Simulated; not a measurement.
# Charge state 0 of Nb_Li in LiNbF6 (R-3), part 2 of 2

How does the lattice of LiNbF6 (R-3) respond to Nb_Li at charge 0, and which states lie at the filling edge? The model is a cell of 64 host atoms with 1 Li taken out and 1 Nb put in.

Plane-wave PAW DFT, PBEsol; relaxation and single points of a defect supercell.

So far: Starting point; Geometry, PBEsol.

### Step 3. Levels and charges at this geometry

Level of this step: plane-wave PAW DFT, PBEsol; single point of a neutral defect supercell on the structure relaxed with PBEsol.

Defect states can disperse in a cell of this size, so the energy is taken again at a 2×2×2 shifted mesh, on the relaxed structure. This run also reports how far each state near the gap is spread.

The sampling is now a 2×2×2 shifted mesh.

Input file q0.point/input.yaml:

```yaml
crystal:
  checkpoint: "../q0.relax_smeared.run"
  host: checkpoint
basis:
  ecutwfc: 420
  xc_grid: 2
hamiltonian:
  xc: pbesol
kpoints:
  mp_grid: { grid: [2, 2, 2], shift: [0.5, 0.5, 0.5] }
scf:
  occupations: { method: fermi_dirac, width: 0.01 }
  max_iter: 100
output:
  forces: true
  eigenvalues: true
  charged_corrections:
    epsilon: 2.11
    static_epsilon: 6.37
    defect_position: [0.25, 0.25, 0.75]
  eigenstates: { localisation: true }
  populations: true
  band_densities: [{ bands: [v1, v1] }, { bands: [c1, c1] }]
  write_density: true
  write_potential: true
  volumetric_format: npy
  elf: true
checkpoint:
  read: "../q0.relax_smeared.run"
  write: "../q0.point.run"
  compress: false
  write_wavefunctions: false
  write_every: 100000
```

On the command line:

```
> dft run input.yaml --threads 4 --pin off --max-ram 7536MiB --backend cpu --events-out ev --progress --plain --runs-dir out
```

Numbers of over 12 decimals in the logs are rounded to 6 here.

What it wrote:

```text
[...]
crystal.checkpoint: the structure is that of <dir>, a `relax` run, at its step 5: its result, under pbesol at a charge of 0 e; 64 atoms read, 0 with a starting moment; crystal.structure_sha256 for this input is
[...]
Crystal: 64 atoms, lattice volume = 972.017 Å³
Basis set: ecut = 420 eV, 18907 PW (Γ), exchange–correlation on 150×150×150 points (8 copies of the dense FFT grid, shifted against one another)
Bands: 301, of which v1, the nominal top of the filled ones, is band 237 counted from 1 (236 counted from 0)
Symmetry: 1 space group operations
[...]
k-points: 4 of 8 (time reversal used)
[...]
Stability of the state it starts from, as read at its close in the unpolarized treatment: not read negative (Ritz values of 1 − χ₀K, real part plus size of imaginary part, from 1.4 to 2.1, by its mixing steps under no symmetry)
[...]
SCF iter  16: F=-80364.218525 eV  HF=-80364.218525 eV  |F-HF|=1.36e-8  |Δ(HF+E_count)|=   2.15e-9  Δρ=1.88e-6  dr2=3.46e-8  ethr=2.11e-11  ⟨swp⟩=7.0  Hψ=6355  notcnv=0
SCF 1 converged in 16 iterations: F = -80364.218525 eV  dr2 = 3.46e-8
[...]
SCF converged after 16 iterations
Free energy (F): -80364.218525 eV
[...]
Internal energy: -80364.197597 eV  (E = F + TS)
E sigma→0 (E₀):  -80364.208061 eV
Entropy (-TS):   -0.020929 eV (-0.327 meV/atom)
Fermi energy:    4.547392 eV
[...]
--- Forces (eV/Å), atoms counted from 1 ---
  atom   1  Li    -0.00018323     0.00148288    -0.00136156
  atom   2  Nb     0.00131544     0.02559552     0.00468658
  [... 6 atoms left out ...]
  atom   9  Nb     0.00187438    -0.00170478     0.00175511
  [... 1 atom left out ...]
  atom  11  F     -0.01038419    -0.00566561     0.00667339
  atom  12  F      0.00055854     0.01198141     0.00546412
  atom  13  F      0.01045127    -0.00580784     0.00317806
  atom  14  F      0.01153003     0.00799996    -0.00385500
  atom  15  F     -0.00168521    -0.01319862    -0.00419262
  atom  16  F     -0.01444828     0.00809718    -0.00786662
  [... 9 atoms left out ...]
  atom  26  Nb     0.02329589    -0.01029872     0.00722204
  [... 15 atoms left out ...]
  atom  42  Nb    -0.02194029    -0.01350938     0.00312939
  [... 15 atoms left out ...]
  atom  58  Nb    -0.00148250    -0.02769619    -0.00386016
  [... 6 atoms left out ...]
  max |Σ_I F_I| component: 4.61e-6 eV/Å
--- Band table (eV) ---
[...]
[... further k-points left out ...]
--- Löwdin populations: 64 sites ---
  site symbol       q [e]
     0     Li      2.2419
     1     Nb     11.1535
  [... 6 atoms left out ...]
     8     Nb     11.6912
  [... 1 atom left out ...]
    10      F      7.3669
    11      F      7.3669
    12      F      7.3669
    13      F      7.3668
    14      F      7.3668
    15      F      7.3668
  [... 9 atoms left out ...]
    25     Nb     11.1536
  [... 15 atoms left out ...]
    41     Nb     11.1536
  [... 15 atoms left out ...]
    57     Nb     11.1535
  [... 6 atoms left out ...]
  spilling = 0.004237 (of n_electrons = 474.000000)
--- Band densities, each state counted as filled ---
  window                                       electrons  max residual (eV)  cut levels
  bands: [v1, v1]                               2.000000             2.6e-9           1
  bands: [c1, c1]                               2.000000             1.1e-8           1
```

Elapsed: 2 min, on 4 threads of Arm Neoverse V1, shared host; peak memory 5.1 GiB; 8 min of CPU time.

The column dr2 measures how far the density is from self-consistency, as an energy; F and HF (Harris–Foulkes) agree once it is small.

Under PBEsol at a 2×2×2 shifted mesh the largest force component on this structure is 0.03 eV/Å.

From eigenstates.tsv, first k-point; energies on the run's zero. The participation number counts the atoms that a state is spread over, of 64; bands count from 0.

```csv
spin,band,energy (eV),occupation,participation,largest share on,share
both,232,-0.559,2.00,26.7,F4,0.06
both,233,-0.559,2.00,27.0,F43,0.05
both,234,-0.553,2.00,34.6,F43,0.04
both,235,4.498,1.99,7.7,Nb9,0.32
both,236,4.504,1.97,7.4,Nb9,0.32
both,237,4.504,1.97,7.4,Nb9,0.32
both,238,4.960,0.00,17.8,Nb18,0.08
both,239,4.982,0.00,14.2,Nb10,0.12
both,240,4.982,0.00,14.2,Nb58,0.14
both,241,4.992,0.00,7.3,Nb50,0.26
both,242,4.992,0.00,7.4,Nb50,0.25
```

Löwdin populations of the atoms near the centre, and their excess over far atoms of the same element, which can also hold differences between inequivalent host sites (the log counts sites from 0):

```csv
atom,distance from the centre (Å),electrons,excess
Nb9,0.01,11.691,0.622
F16,2.01,7.367,-0.040
F14,2.01,7.367,-0.040
F12,2.02,7.367,-0.040
F15,2.02,7.367,-0.040
F13,2.02,7.367,-0.040
F11,2.02,7.367,-0.040
Nb42,4.03,11.154,0.085
```

Electrostatic potential energy in the ac plane at fractional y = 0.250, through the centre, with atoms of Li and Nb within 0.45 Å of it. With pseudopotentials it is smooth inside the atoms' cores, unlike the true potential.

Values in eV, 13 rows by 16 columns, each cell a mean:
```
  8   7   7   7   8   8   8   9   9   9   9   9   9   9   8   8
  7   5  -1  -4   3   7   8   8   9   8   7   6   8   9   8   8
  8   5 -12 -24 -20  -2   7   8   9   8   4 -12  -6   6   9   9
  8   7  -1 -21 -24 -18   3   8   8   9   7  -7 -19   0   8   9
  8   8   7   1 -10  -8   3   7   8   8   9   7   4   5   8   9
  9   8   8   8   6   6   6   8   8   8   9   9   9   8   9   9
  9   9   9   9   8   8   8   8   9   9   9   9   9   9   9   9
  9   9   8   8   9   9   8   8   9   9   8   8   9   9   8   9
  9   8   5   0   4   8   9   9   9   8   5   0   4   8   9   9
  9   9   5 -16 -18   3   8   9   9   9   5 -16 -18   3   8   9
  9   9   8   3  -7   2   8   9   9   9   8   3  -7   2   8   9
  9   8   9   9   8   7   8   9   9   8   9   9   8   7   8   9
  8   8   8   8   9   9   9   9   9   9   9   9   9   9   9   9
```
Columns run along a (11.1 Å; values clipped at the 3rd and 97th percentile), rows up along c (11.1 Å). Atoms in or near the plane, at fractional coordinates: Li at (0.25, 0.25), Nb at (0.25, 0.75), Li at (0.75, 0.25), Li at (0.75, 0.75).

ELF in the ac plane at fractional y = 0.250, through the centre, with atoms of Li and Nb within 0.45 Å of it. It is the smooth field of the valence electrons, not physical close to the nuclei.

Ten even steps from '0' (0.02 × 1e-1) to '9' (9.83 × 1e-1), each cell a mean:
```
0001110000000000000110000000000
0000110000000000000021000000000
1100011000100000110001000110000
0111134321110000121000000121000
0011167763110000011001430011000
0000157347300000000001997000000
0000026657610000000000388200000
0000111467511110000121001000221
0000111012100111000121000000122
0000000000100000000000000110001
0000000000110000000000000121000
0000000000010000000000000011000
0001210000000000000120000000000
0000120000000000000021000000000
1100010000110000110001000110000
1221000000221000121000000121000
0011003420010000011001430011000
0000005993000000000001997000000
0000000696000000000000388200000
0001110011001210000121001000111
0000121000000121000121000000122
0000000000100001000000000110000
0000000000220000000000000121000
0000000000011000000000000011000
```
Columns run along a (11.1 Å), rows up along c (11.1 Å). Atoms in or near the plane, at fractional coordinates: Li at (0.25, 0.25), Nb at (0.25, 0.75), Li at (0.75, 0.25), Li at (0.75, 0.75).

Valence density in the ac plane at fractional y = 0.250, through the centre, with atoms of Li and Nb within 0.45 Å of it. It is the smooth field of the valence electrons, not physical close to the nuclei.

Ten steps, logarithmic in the rise over the least value, from '0' (0.0 e/Å³) to '9' (6.6 e/Å³), each cell a mean:
```
0001110000000000000010000000000
0001121100000000000111000000000
0111232211100000011111111100000
0122356542210000111111111111000
0012478885321000011113652111000
0011369998521000000113897211000
0001247999742100000111588411100
0001124677642210000111123111110
0000112234432210000011111111111
0000000112221100000000001111000
0000000001111000000000000111000
0000000000000000000000000000000
0000110000000000000110000000000
0000111000000000000111000000000
0111111111100000011111111100000
0111111111110000011111111111000
0011115641110000011113652111000
0001116995110000000113897211000
0000112786111100000111588411100
0000111132111110000111123111110
0000111111111110000011111111111
0000000011110000000000001111000
0000000000110000000000000111000
0000000000000000000000000000000
```
Columns run along a (11.1 Å), rows up along c (11.1 Å). Atoms in or near the plane, at fractional coordinates: Li at (0.25, 0.25), Nb at (0.25, 0.75), Li at (0.75, 0.25), Li at (0.75, 0.75).

### Step 4. Outcome

```yaml
charge: 0
total_moment: none, the run has no spin polarisation
energy_over_the_lowest_state_of_this_charge_uncorrected: 0.35 eV
energy_gained_in_the_first_finished_relaxation_of_this_state_as_set_up: 1.62 eV, from the randomly displaced start
largest_displacement_from_the_ideal_sites: 0.10 Å
neighbours_of_nb9: F 2.02, F 2.02, F 2.02, F 2.02, F 2.02, F 2.02 Å
move_of_nb9_off_its_site: 0.00 Å
states_at_the_filling_edge: filled in part
```

In words: At charge 0 the cell relaxes by 1.62 eV from its start (a figure that depends in part on that start) in its first finished relaxation; after the last one (PBEsol) atoms stand up to 0.10 Å from the ideal sites. Another run of this charge, with another spin or start, lies 0.35 eV lower under PBEsol at a 2×2×2 shifted mesh, so this is not the ground state. The energy fell by 1.622 eV from the randomly displaced start; against the sites as typed, Nb18 ends farthest off, by 0.10 Å, once the mean shift is taken out. Under PBEsol at a 2×2×2 shifted mesh, some levels at the filling edge are filled in part, under a smearing of 0.01 eV. Fixed occupations did not converge here, and a width of 0.01 eV did. What this leaves open: PBEsol makes the gap too small and tends to spread out bound carriers.

[Logs are printed without paths, hosts, clocks, repeated set-up lines and the standing remarks that a program may print on its own settings, such as how far it seeks lower states.]

[Hosts, paths, dates, database ids (printed as entryN), source tags and the programs' standing remarks are cut or masked in the printed files.]

[A defect's name tells the site on which it was built; relaxed atoms can leave that site.]

[For some hosts the program warned that the k-mesh of the response run may be too coarse for force constants and the static dielectric constant; such warnings are not shown here.]
